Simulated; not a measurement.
## TaC (Fm-3m): modes against biaxial strain in the (001) plane

Wanted: the shifts of the zone-centre modes of TaC (Fm-3m) with strain.

Calculated with an electronic-structure code; DFT LDA, scalar-relativistic, plane waves, PAW; PAW set soft_1.

The database entry behind the starting cell differs from later determinations by our own check (0.1 to 0.3 % short, probably kX units), so it need not match the best structure at ambient conditions.

## 1. Set-up

The structure is cubic, space group Fm-3m (No. 225). The conventional cell has a = 4.446 Å, b = 4.446 Å, c = 4.446 Å, α = 90.00°, β = 90.00°, γ = 90.00°. Nearest to C lie 6 Ta at 2.22 Å. Nearest to Ta lie 6 C at 2.22 Å. Farther neighbours are not listed.

Structure file:

```cif
data_structure
_symmetry_space_group_name_H-M 'Fm-3m'
_symmetry_Int_Tables_number 225
_cell_length_a 4.4460
_cell_length_b 4.4460
_cell_length_c 4.4460
_cell_angle_alpha 90.000
_cell_angle_beta 90.000
_cell_angle_gamma 90.000
_cell_volume 87.88
loop_
_atom_site_label
_atom_site_type_symbol
_atom_site_symmetry_multiplicity
_atom_site_Wyckoff_symbol
_atom_site_fract_x
_atom_site_fract_y
_atom_site_fract_z
_atom_site_occupancy
C1 C 4 b 0.50000 0.00000 0.00000 1
Ta1 Ta 4 a 0.00000 0.00000 0.00000 1
```

## 2. Relaxation

Harmonic phonons are second derivatives at a point where the forces vanish, and they are wanted at zero stress, so atoms and cell are relaxed first.

input.yaml

```yaml
crystal:
  lattice:
    - [0.0, 2.223, 2.223]
    - [2.223, 0.0, 2.223]
    - [2.223, 2.223, 0.0]
  atoms:
    - { symbol: C, position: [0.5, 0.5, 0.5] }
    - { symbol: Ta, position: [0.0, 0.0, 0.0] }
kpoints:
  mp_grid: { grid: [16, 16, 16] }
hamiltonian:
  xc: lda
  pseudopotentials: { kind: paw, paw: { folder: soft_1 }, xc_functional: pbe }
scf:
  occupations: { method: gaussian, width: 0.1 }
output:
  forces: true
  stress: true
  eigenvalues: true
relax:
  adjacent_minimum: "off"
  f_tol: 0.005
  max_steps: 80
  cell: { stress_tol: 0.05 }
```

Started as:

```
> dft run input.yaml --threads 4 --pin off --max-ram 10240MiB --backend cpu --events-out ev --progress --plain --runs-dir out
```

Numbers of over 12 decimals in the logs are rounded to 6 here.

Output:

```text
Engine: dft, x86_64-unknown-linux-gnu
Pseudopotentials: kind: paw
Pseudopotential: C, paw, valence charge 4, recommended cutoff 420 eV (normal), soft_1/C.paw
Pseudopotential: Ta, paw, valence charge 13, recommended cutoff 420 eV (normal), soft_1/Ta.paw
Functional definition: SPW92
  exchange = slater_x
  correlation = pw_c
Crystal: 2 atoms, lattice volume = 21.971 Å³
Basis set: ecut = 420 eV, 411 PW (Γ)
Bands: 13, of which v1, the nominal top of the filled ones, is band 9 counted from 1 (8 counted from 0)
Symmetry: 48 space group operations
Space group: Fm-3m (ITA 225), of the structure as read, at distance tolerance 2.8e-5 Å
k-points: 145 of 4096
Non-local potential: C, projectors of the file, l = 0: 2, l = 1: 2, l = 2: 1
Non-local potential: Ta, projectors of the file, l = 0: 3, l = 1: 2, l = 2: 2, l = 3: 1
PAW form: soft (Blöchl's): semilocal exchange-correlation on the pseudo side does not see the compensation charge
PAW frozen core: C, regenerated for the run's functional, and the local potential with it (the file was generated under x = pbe(κ = 0.804, μ = 0.219515), c = pbe(β = 0.066725))
PAW frozen core: Ta, regenerated for the run's functional, and the local potential with it (the file was generated under x = pbe(κ = 0.804, μ = 0.219515), c = pbe(β = 0.066725))
PAW one-centre angular grid: C, 110 points (default); XC on 64 Gauss nodes
PAW one-centre angular grid: Ta, 590 points (default); XC on 64 Gauss nodes
Initial density: superposition of atomic densities (chi_scale 0.1, normalization cell, long waves kept (reshape's long-wave potential 0.00 eV rms))
Initial wavefunctions: pseudopotential atomic-orbital guess
Functional: x = slater, c = lda
SCF iter   1: F=—  HF=-9928.614658 eV  |F-HF|=—  |Δ(HF+E_count)|=         —  Δρ=1.06e-1  dr2=3.48e0  ethr=3.10e-3  ⟨swp⟩=5.0  Hψ=9003  notcnv=0
preconditioner: auto → none  [metal: Δε(μ)=0.023 eV  Ē_g=11.019 eV  σ=0.100 eV  W_gap=0.13  n_scr=8 (ndim 8)  ℏωp=23.8 eV  f_vac=0.000  D(μ)=0.82/eV (n_scr^D=8)  sad-step TF]
SCF iter   2: F=—  HF=-9928.159799 eV  |F-HF|=—  |Δ(HF+E_count)|=   4.55e-1  Δρ=7.30e-2  dr2=1.67e0  ethr=3.10e-3  ⟨swp⟩=2.0  Hψ=3402  notcnv=0  defer=52
SCF iter   3: F=—  HF=-9927.723934 eV  |F-HF|=—  |Δ(HF+E_count)|=   4.36e-1  Δρ=4.95e-3  dr2=4.51e-3  ethr=3.10e-3  ⟨swp⟩=2.1  Hψ=3095  notcnv=0  defer=52
SCF iter   4: F=—  HF=-9927.724084 eV  |F-HF|=—  |Δ(HF+E_count)|=   1.50e-4  Δρ=7.45e-4  dr2=3.96e-5  ethr=2.65e-5  ⟨swp⟩=1.7  Hψ=3500  notcnv=0  defer=51
SCF iter   5: F=—  HF=-9927.724154 eV  |F-HF|=—  |Δ(HF+E_count)|=   7.03e-5  Δρ=1.13e-4  dr2=2.02e-6  ethr=2.33e-7  ⟨swp⟩=2.2  Hψ=3079  notcnv=0  defer=51
SCF iter   6: F=—  HF=-9927.724154 eV  |F-HF|=—  |Δ(HF+E_count)|=   8.31e-7  Δρ=4.88e-5  dr2=3.69e-7  ethr=1.19e-8  ⟨swp⟩=2.0  Hψ=3079  notcnv=0  defer=51
SCF iter   7: F=-9927.724153 eV  HF=-9927.724153 eV  |F-HF|=2.32e-8  |Δ(HF+E_count)|=   1.77e-7  Δρ=1.36e-5  dr2=2.93e-8  ethr=5.88e-10  ⟨swp⟩=6.1  Hψ=7782  notcnv=0
SCF 1 converged in 7 iterations: F = -9927.724153 eV  dr2 = 2.93e-8
  greatest PAW one-centre occupation: 0.999 electrons in one spin orbital (limit 2), on the Ta atom at site 1 (counted from 0), in its partial waves of l = 0
relax step   1: F+E_penalty+E_count = -9927.72415346 eV  Δ(F+E_penalty+E_count) = +0.000e0 eV  max|allowed force component| = 6.541e-30 eV/Å  Δτ_max = 0.0000 Å  P = -7.480 GPa  Ω = 21.971 Å³  (7 SCF iters, dr2 threshold 1.00e-7 eV, accepted)
Crystal: 2 atoms, lattice volume = 21.224 Å³
Initial density: handed on by an earlier stage of this run
Initial wavefunctions: those handed on with the density
iter 1 solved again at ethr=7.51e-5 eV; its pass at ethr=3.10e-3 eV (dr2=1.28e-2 eV) is discarded
SCF iter   1: F=—  HF=-9927.735722 eV  |F-HF|=—  |Δ(HF+E_count)|=         —  Δρ=7.02e-3  dr2=1.25e-2  ethr=7.51e-5  ⟨swp⟩=1.0  Hψ=11679  notcnv=0
preconditioner: auto → none  [metal: Δε(μ)=0.043 eV  Ē_g=10.647 eV  σ=0.100 eV  W_gap=0.24  n_scr=8 (ndim 8)  ℏωp=24.2 eV  f_vac=0.000  D(μ)=0.32/eV (n_scr^D=0)]
SCF iter   2: F=—  HF=-9927.732654 eV  |F-HF|=—  |Δ(HF+E_count)|=   3.07e-3  Δρ=2.24e-3  dr2=1.38e-3  ethr=7.38e-5  ⟨swp⟩=2.0  Hψ=2200  notcnv=0
SCF iter   3: F=—  HF=-9927.732283 eV  |F-HF|=—  |Δ(HF+E_count)|=   3.71e-4  Δρ=3.03e-4  dr2=1.52e-5  ethr=8.10e-6  ⟨swp⟩=2.0  Hψ=2241  notcnv=0
SCF iter   4: F=—  HF=-9927.732278 eV  |F-HF|=—  |Δ(HF+E_count)|=   5.28e-6  Δρ=3.66e-5  dr2=1.62e-7  ethr=8.96e-8  ⟨swp⟩=2.1  Hψ=2325  notcnv=0
iter 5 did not close the SCF: its close was put off for the readings that it lacked (scf_convergence_deferred on its scf_iter line)
SCF iter   5: F=-9927.732278 eV  HF=-9927.732278 eV  |F-HF|=2.18e-10  |Δ(HF+E_count)|=   1.09e-9  Δρ=3.34e-6  dr2=1.09e-9  ethr=9.52e-10  ⟨swp⟩=2.3  Hψ=2591  notcnv=0
SCF iter   6: F=-9927.732278 eV  HF=-9927.732278 eV  |F-HF|=2.18e-11  |Δ(HF+E_count)|=  2.06e-10  Δρ=3.98e-7  dr2=3.47e-11  ethr=6.40e-12  ⟨swp⟩=1.5  Hψ=5341  notcnv=0
SCF 2 converged in 6 iterations: F = -9927.732278 eV  dr2 = 3.47e-11
relax step   2: F+E_penalty+E_count = -9927.73227780 eV  Δ(F+E_penalty+E_count) = -8.124e-3 eV  max|allowed force component| = 1.722e-29 eV/Å  Δτ_max = 0.0000 Å  P = +4.789 GPa  Ω = 21.224 Å³  energy of the carried Pulay correction = +1.001e-3 eV  (6 SCF iters, dr2 threshold 2.00e-7 eV, accepted)
Crystal: 2 atoms, lattice volume = 21.509 Å³
iter 1 solved again at ethr=1.21e-5 eV; its pass at ethr=3.10e-3 eV (dr2=2.05e-3 eV) is discarded
SCF iter   1: F=—  HF=-9927.736509 eV  |F-HF|=—  |Δ(HF+E_count)|=         —  Δρ=2.77e-3  dr2=2.00e-3  ethr=1.21e-5  ⟨swp⟩=1.0  Hψ=10467  notcnv=0
preconditioner: auto → none  [metal: Δε(μ)=0.046 eV  Ē_g=10.485 eV  σ=0.100 eV  W_gap=0.25  n_scr=8 (ndim 8)  ℏωp=24.0 eV  f_vac=0.000  D(μ)=0.33/eV (n_scr^D=0)]
SCF iter   2: F=—  HF=-9927.736023 eV  |F-HF|=—  |Δ(HF+E_count)|=   4.86e-4  Δρ=8.90e-4  dr2=2.23e-4  ethr=1.18e-5  ⟨swp⟩=2.0  Hψ=2204  notcnv=0
SCF iter   3: F=—  HF=-9927.735964 eV  |F-HF|=—  |Δ(HF+E_count)|=   5.96e-5  Δρ=1.19e-4  dr2=2.33e-6  ethr=1.31e-6  ⟨swp⟩=2.0  Hψ=2249  notcnv=0
SCF iter   4: F=—  HF=-9927.735965 eV  |F-HF|=—  |Δ(HF+E_count)|=   1.12e-6  Δρ=1.51e-5  dr2=3.06e-8  ethr=1.37e-8  ⟨swp⟩=2.1  Hψ=2376  notcnv=0
iter 5 did not close the SCF: its close was put off for the readings that it lacked (scf_convergence_deferred on its scf_iter line)
SCF iter   5: F=-9927.735965 eV  HF=-9927.735965 eV  |F-HF|=2.00e-11  |Δ(HF+E_count)|=  5.02e-10  Δρ=1.35e-6  dr2=1.61e-10  ethr=1.80e-10  ⟨swp⟩=2.3  Hψ=2602  notcnv=0
SCF iter   6: F=-9927.735965 eV  HF=-9927.735965 eV  |F-HF|=1.09e-11  |Δ(HF+E_count)|=  5.46e-11  Δρ=1.41e-7  dr2=4.50e-12  ethr=1.00e-12  ⟨swp⟩=1.0  Hψ=5248  notcnv=0
SCF 3 converged in 6 iterations: F = -9927.735965 eV  dr2 = 4.50e-12
relax step   3: F+E_penalty+E_count = -9927.73596484 eV  Δ(F+E_penalty+E_count) = -3.687e-3 eV  max|allowed force component| = 2.630e-30 eV/Å  Δτ_max = 0.0000 Å  P = -0.160 GPa  Ω = 21.509 Å³  energy of the carried Pulay correction = +6.146e-4 eV  (6 SCF iters, dr2 threshold 2.00e-7 eV, accepted)
[...]
relax step   4: F+E_penalty+E_count = -9927.73598216 eV  Δ(F+E_penalty+E_count) = -1.733e-5 eV  max|allowed force component| = 2.843e-30 eV/Å  Δτ_max = 0.0000 Å  P = -0.003 GPa  Ω = 21.500 Å³  energy of the carried Pulay correction = +6.272e-4 eV  (6 SCF iters, dr2 threshold 6.39e-8 eV, accepted)
Initial wavefunctions: pseudopotential atomic-orbital guess (no wavefunctions were taken with the density)
iter 1 solved again at ethr=3.39e-8 eV; its pass at ethr=3.10e-3 eV (dr2=5.76e-6 eV) is discarded
SCF iter   1: F=—  HF=-9927.735420 eV  |F-HF|=—  |Δ(HF+E_count)|=         —  Δρ=6.44e-5  dr2=1.33e-7  ethr=3.39e-8  ⟨swp⟩=3.0  Hψ=14390  notcnv=0
preconditioner: auto → none  [metal: Δε(μ)=0.045 eV  Ē_g=10.499 eV  σ=0.100 eV  W_gap=0.25  n_scr=8 (ndim 8)  ℏωp=24.0 eV  f_vac=0.000  D(μ)=0.33/eV (n_scr^D=0)]
SCF iter   2: F=—  HF=-9927.735419 eV  |F-HF|=—  |Δ(HF+E_count)|=   1.24e-6  Δρ=3.14e-5  dr2=2.43e-8  ethr=7.83e-10  ⟨swp⟩=2.2  Hψ=2696  notcnv=0
SCF iter   3: F=—  HF=-9927.735419 eV  |F-HF|=—  |Δ(HF+E_count)|=   2.33e-8  Δρ=2.85e-6  dr2=1.99e-10  ethr=1.43e-10  ⟨swp⟩=2.0  Hψ=2952  notcnv=0
iter 4 did not close the SCF: its close was put off for the readings that it lacked (scf_convergence_deferred on its scf_iter line)
SCF iter   4: F=-9927.735419 eV  HF=-9927.735419 eV  |F-HF|=0.00e0  |Δ(HF+E_count)|=  2.55e-10  Δρ=1.25e-7  dr2=1.01e-12  ethr=1.17e-12  ⟨swp⟩=1.5  Hψ=2178  notcnv=0
iter 5 did not close the SCF: its close was put off for the readings that it lacked (scf_convergence_deferred on its scf_iter line)
SCF iter   5: F=-9927.735419 eV  HF=-9927.735419 eV  |F-HF|=0.00e0  |Δ(HF+E_count)|=  1.82e-12  Δρ=2.19e-8  dr2=3.57e-14  ethr=1.00e-12  ⟨swp⟩=1.0  Hψ=1885  notcnv=0
iter 6 did not close the SCF: its close was put off for the readings that it lacked (scf_convergence_deferred on its scf_iter line)
SCF iter   6: F=-9927.735419 eV  HF=-9927.735419 eV  |F-HF|=1.82e-12  |Δ(HF+E_count)|=  1.82e-12  Δρ=1.88e-9  dr2=6.16e-16  ethr=1.00e-12  ⟨swp⟩=1.0  Hψ=1885  notcnv=0
iter 7 did not close the SCF: its close was put off for the readings that it lacked (scf_convergence_deferred on its scf_iter line)
SCF iter   7: F=-9927.735419 eV  HF=-9927.735419 eV  |F-HF|=1.82e-12  |Δ(HF+E_count)|=  3.64e-12  Δρ=2.64e-10  dr2=9.91e-18  ethr=1.00e-12  ⟨swp⟩=1.0  Hψ=1885  notcnv=0
SCF iter   8: F=-9927.735419 eV  HF=-9927.735419 eV  |F-HF|=1.82e-12  |Δ(HF+E_count)|=    0.00e0  Δρ=3.97e-11  dr2=7.93e-20  ethr=1.00e-12  ⟨swp⟩=1.8  Hψ=4730  notcnv=0
SCF 5 converged in 8 iterations: F = -9927.735419 eV  dr2 = 7.93e-20
relax step   5: F+E_penalty+E_count = -9927.73541858 eV  Δ(F+E_penalty+E_count) = +5.636e-4 eV  max|allowed force component| = 2.169e-30 eV/Å  Δτ_max = 0.0000 Å  P = -0.038 GPa  Ω = 21.500 Å³  stress off target by 3.80e-2 GPa  SCF on the basis re-selected at this cell (its energy is not comparable with the rows above)  (8 SCF iters)
basis re-selected at this cell: Δ(F+E_penalty+E_count) = +5.636e-4 eV, ΔP = -0.035 GPa vs the last step (what re-selecting the basis moved, of the pressure what is left beyond the Pulay correction that the steps carried, after the strain that the cell walked since its last selection, with what the two solves' SCF thresholds leave and, on support functions, any second-order correction that the steps lacked; it is no m [...]
SCF converged after 8 iterations
Free energy (F): -9927.735419 eV
Harris-Foulkes:  -9927.735419 eV  (|F-HF|=1.82e-12)
Internal energy: -9927.733780 eV  (E = F + TS)
E sigma→0 (E₀):  -9927.734599 eV
Entropy (-TS):   -0.001639 eV (-0.819 meV/atom)
Fermi energy:    20.118850 eV
--- Per-component energies (eV) ---
  E_band       = -61.156701
  E_kinetic    = 482.742130
  E_local      = -535.250276  (includes V_loc(G=0)·N_el)
  E_nonlocal   = 18.793724
  E_hartree    = 191.595367
  E_xc         = -367.240457
  E_vxc        = -294.441614  (∫ρ·V_xc dr)
  E_paw        = -8150.312961  (= ΣΔE_a)
  E_vpaw       = -116.191521  (= ΣTr[D̂ρ^β])
  E_aug_tail   = 0.000121  (compensation charges beyond the density's cutoff)
  E_ewald      = -1568.383258
  E_core_change = 0.321830  (= ΣΔE_core)
  E_smearing   = -0.001639  (= −TS)
  E_closure    = 0.000000  (closes the sum)
  Σ components = -9927.735419   (vs F -9927.735419, Δ=0.00e0)
--- Forces (eV/Å), atoms counted from 1 ---
  atom   1  C      0.00000000    -0.00000000    -0.00000000
  atom   2  Ta    -0.00000000     0.00000000     0.00000000
  max |Σ_I F_I| component: 3.55e-30 eV/Å
--- Stress (GPa, compression-positive) ---
       -0.038027      -0.000000      -0.000000
       -0.000000      -0.038027      -0.000000
       -0.000000      -0.000000      -0.038027
  P = ⅓ Tr σ = -0.0380 GPa (-0.380 kbar)
--- Band table (eV; the first three rows and the last of 145) ---
  k-point 0: bands = [... 5 lower, 18.7500, 18.7500, 18.7500, 19.6812, 19.6812, 19.6812, 20.8319, 20.8319]
  k-point 1: bands = [... 5 lower, 18.1603, 18.5112, 18.5112, 19.2818, 19.2818, 20.0436, 21.6960, 21.6960]
  k-point 2: bands = [... 5 lower, 17.1332, 17.6359, 17.6359, 19.4418, 19.4418, 20.4758, 23.0784, 23.0784]
  k-point 144: bands = [... 5 lower, 14.7698, 15.1497, 15.1497, 21.8134, 21.8134, 24.4092, 25.3255, 26.9056]
--- Relaxed structure (4 steps of the walk, 4 accepted, 1 SCFs on fresh bases) ---
  F+E_penalty+E_count = -9927.73541858 eV   max|allowed force component| = 2.169e-30 eV/Å   (the final SCF, on the basis selected at the relaxed cell)
  cell:  # Å, volume = 21.5001 Å³
    - [0, 2.207005, 2.207005]
    - [2.207005, 0, 2.207005]
    - [2.207005, 2.207005, 0]
  atoms:
    - { symbol: C, position: [0.5, 0.5, 0.5] }
    - { symbol: Ta, position: [0, 0, 0] }
```

It took 5.1 s on 4 threads of Intel Xeon at 2.70GHz, shared host; peak memory 0.38 GiB.

Relaxation path:

```tsv
step	energy less that of the first step (eV)	largest force component (eV/Å)	pressure (GPa)	volume (Å³)
1	0.0000	0.0000	-7.48	21.97
2	-0.0081	0.0000	4.79	21.22
3	-0.0118	0.0000	-0.16	21.51
4	-0.0118	0.0000	0.00	21.50
5*	-0.0113	0.0000	-0.04	21.50
```

Relaxation steps marked * repeat the geometry before them on a plane-wave basis chosen anew for their cell, so energy and pressure can jump there.

Forces are held to the 48 operations that the run works with; a distortion that breaks them can't arise in this run.

```tsv
conventional cell, symmetrised	before	after	change
a (Å)	4.446	4.414	-0.7 %
b (Å)	4.446	4.414	-0.7 %
c (Å)	4.446	4.414	-0.7 %
volume (Å³/atom)	10.99	10.75	-2.1 %
```

The relaxed structure:

```
C Ta
1.0
     0.00000    2.20700    2.20700
     2.20700    0.00000    2.20700
     2.20700    2.20700    0.00000
C Ta
1 1
Direct
  0.50000 0.50000 0.50000
  0.00000 0.00000 0.00000
```

Numbers from this step:

```yaml
pressure: -0.03803 GPa
volume_per_atom: 10.75 Å³
gap_on_the_k_mesh: 0 eV
```

In this step the volume went from 10.99 to 10.75 Å³/atom.

## 3. Tight relaxation

Phonons need small forces and stress, so the relaxation is finished with tight tolerances on 16×16×16 k points.

input.yaml, the sections that differ from step 2:

```yaml
crystal:
  lattice:
    - [0.0, 2.2070045029, 2.2070045029]
    - [2.2070045029, 0.0, 2.2070045029]
    - [2.2070045029, 2.2070045029, 0.0]
  atoms:
    - { symbol: C, position: [0.5, 0.5, 0.5] }
    - { symbol: Ta, position: [0.0, 0.0, 0.0] }
scf:
  occupations: { method: methfessel_paxton, width: 0.2 }
relax:
  adjacent_minimum: "off"
  f_tol: 0.001
  max_steps: 60
  cell: { stress_tol: 0.01 }
# kpoints, hamiltonian, output: as in step 2
```

Output:

```text
[...]
Crystal: 2 atoms, lattice volume = 21.500 Å³
Basis set: ecut = 420 eV, 411 PW (Γ)
Bands: 13, of which v1, the nominal top of the filled ones, is band 9 counted from 1 (8 counted from 0)
Symmetry: 48 space group operations
[...]
k-points: 145 of 4096
[...]
k-point 144: bands = [... 5 lower, 14.7728, 15.1528, 15.1528, 21.8173, 21.8173, 24.4136, 25.3304, 26.9110]
--- Relaxed structure (3 steps of the walk, 3 accepted, 1 SCFs on fresh bases) ---
[...]
cell:  # Å, volume = 21.4965 Å³
    - [0, 2.206884, 2.206884]
    - [2.206884, 0, 2.206884]
    - [2.206884, 2.206884, 0]
  atoms:
    - { symbol: C, position: [0.5, 0.5, 0.5] }
    - { symbol: Ta, position: [0, 0, 0] }
[key lines of the parts left out:]
SCF converged after 3 iterations
Free energy (F): -9927.733795 eV
Fermi energy:    20.123755 eV
P = ⅓ Tr σ = 0.0001 GPa (0.001 kbar)
```

It took 3.5 s on 4 threads; peak memory 0.38 GiB.

Little changed from the start: no atom moved by 0.005 Å and no cell edge by 0.1 %.

Numbers from this step:

```
pressure : 1.19e-4 GPa
```

The forces vanish by symmetry and the pressure is 0.000 GPa, within the tolerances set. The cell now holds 10.75 Å³/atom.

## 4. Zone-centre response at rest

Phonons follow from the second derivative of the energy, found here by linear response.

The modes at rest are the reference of the series.

input.yaml, the sections that differ from step 3:

```yaml
crystal:
  lattice:
    - [0.0, 2.2068843781, 2.2068843781]
    - [2.2068843781, 0.0, 2.2068843781]
    - [2.2068843781, 2.2068843781, 0.0]
  atoms:
    - { symbol: C, position: [0.5, 0.5, 0.5] }
    - { symbol: Ta, position: [0.0, 0.0, 0.0] }
output:
  eigenvalues: true
phonons:
  method: dfpt
# kpoints, hamiltonian, scf: as in step 3
# relax: removed
```

Output:

```text
[...]
Crystal: 2 atoms, lattice volume = 21.497 Å³
Basis set: ecut = 420 eV, 411 PW (Γ), exchange–correlation on 48×48×48 points (8 copies of the dense FFT grid, shifted against one another)
Bands: 13, of which v1, the nominal top of the filled ones, is band 9 counted from 1 (8 counted from 0)
Symmetry: 48 space group operations
k-points: 349 of 4096 (irreducible under 8 space group operations, time reversal used)
[...]
SCF iter   1: F=—  HF=-9928.647240 eV  |F-HF|=—  |Δ(HF+E_count)|=         —  Δρ=1.09e-1  dr2=3.53e0  ethr=3.10e-3  ⟨swp⟩=5.0  Hψ=49107  notcnv=0
automatic band count: the SCF goes on with 17 bands, as 13 were too few: they end inside the smearing window of the response
[...]
SCF iter   2: F=—  HF=-9928.248220 eV  |F-HF|=—  |Δ(HF+E_count)|=   3.99e-1  S|Δr|=    0.00e0  Δρ=8.08e-2  dr2=1.96e0  ethr=3.10e-3  ⟨swp⟩=1.7  Hψ=9129  notcnv=0  defer=309
[...]
SCF iter   8: F=-9927.733796 eV  HF=-9927.733796 eV  |F-HF|=1.82e-12  |Δ(HF+E_count)|=  5.28e-11  S|Δr|=    0.00e0  Δρ=1.84e-7  dr2=4.66e-12  ethr=1.00e-12  ⟨swp⟩=9.3  Hψ=31680  notcnv=0
SCF 1 converged in 8 iterations: F = -9927.733796 eV  dr2 = 4.66e-12
[...]
DFPT response loops at Γ: preconditioner auto → Kerker (q_TF=auto, 2.624 Å⁻¹) (partly filled bands, converged f_vac=0.000); β = 1.00, the filter's whole step (`scf.mixing.beta` (0.50) is not read by the response loops under this deck's `scf.mixing.preconditioner`; to damp them name `kerker` or `kerker_dos`, under which they read `scf.mixing.beta`, and type it under 1.00, their step now; both keys bind the ground state too); Broyden in place of MSR1
SCF converged after 8 iterations
[...]
Free energy (F): -9927.733796 eV
[...]
Internal energy: -9927.736556 eV  (E = F + TS)
E sigma→0 (E₀):  -9927.734486 eV
Entropy (-TS):   0.002760 eV (1.380 meV/atom)
Fermi energy:    20.123755 eV
[...]
--- Band table (eV; the first three rows and the last of 349) ---
  k-point 0: bands = [... 5 lower, 18.7531, 18.7531, 18.7531, 19.6849, 19.6849, 19.6849, 20.8355, 20.8355, ... 4 higher]
  k-point 1: bands = [... 5 lower, 18.1634, 18.5144, 18.5144, 19.2853, 19.2853, 20.0473, 21.6999, 21.6999, ... 4 higher]
  k-point 2: bands = [... 5 lower, 17.1363, 17.6392, 17.6392, 19.4451, 19.4451, 20.4795, 23.0826, 23.0826, ... 4 higher]
  k-point 348: bands = [... 5 lower, 14.7728, 15.1528, 15.1528, 21.8173, 21.8173, 24.4136, 25.3304, 26.9110, ... 4 higher]
--- Phonons (Γ-DFPT): 2 representative perturbations + reference, on 349 of 4096 k-points (Σ response iterations 6) ---
  k mesh reduced under 8 symmetry operations, with k and −k counted as one. Each operation leaves every solved perturbation unchanged. A smaller set is not used because it would not reduce the number of displacements times k-points to solve
  ASR residual: 1.337e-4 → 0.000e0 eV/Å²; symmetrization residual: 7.180e-7 eV/Å²
  ASR residual per site (eV/Å²): 1.34e-4 6.22e-5
  Γ frequencies (cm⁻¹): 0.00 0.00 0.00 574.30 574.30 574.30
  non-analytic LO–TO correction: not included (Born effective charges unavailable; polar crystals: no LO–TO splitting at Γ)
```

Run time: 10 s. Hardware: 4 threads; peak memory 0.62 GiB; 33 s of CPU time.

This step gave:

```yaml
sum_rule_residual_before_enforcement: 1.34e-4 eV/Å²
point_group: m-3m
highest_optical_mode_at_the_zone_centre_no_lo_to_term: 574.3 cm⁻¹
lowest_optical_zone_centre_mode: 574.3 cm⁻¹
```

Patterns of degenerate modes are one choice out of their space. Modes at Γ, with each element's share of the kinetic energy:

```tsv
mode	frequency (cm⁻¹)	symmetry	C %	Ta %
1	0.0	acoustic	6	94
2	0.0	acoustic	6	94
3	0.0	acoustic	6	94
4	574.3	T1u	94	6
5	574.3	T1u	94	6
6	574.3	T1u	94	6
```

Displacements in mode 6 (574.3 cm⁻¹), the largest set to 1:
```
C1   0.00 -0.05  1.00
Ta2  0.00  0.00 -0.07
```

Before it was imposed, the acoustic sum rule was missed by 1.3e-4 eV/Å². Small misses are needed for a sound result but don't prove that mesh and cutoff are converged. The lowest optical mode is real, 574 cm⁻¹.

(Continued in part 2 of 2.)

[Logs are printed without paths, hosts, clocks, repeated set-up lines and the standing remarks that a program may print on its own settings, such as how far it seeks lower states.]

[Hosts, paths, dates, database ids (printed as entryN), source tags and the programs' standing remarks are cut or masked in the printed files.]
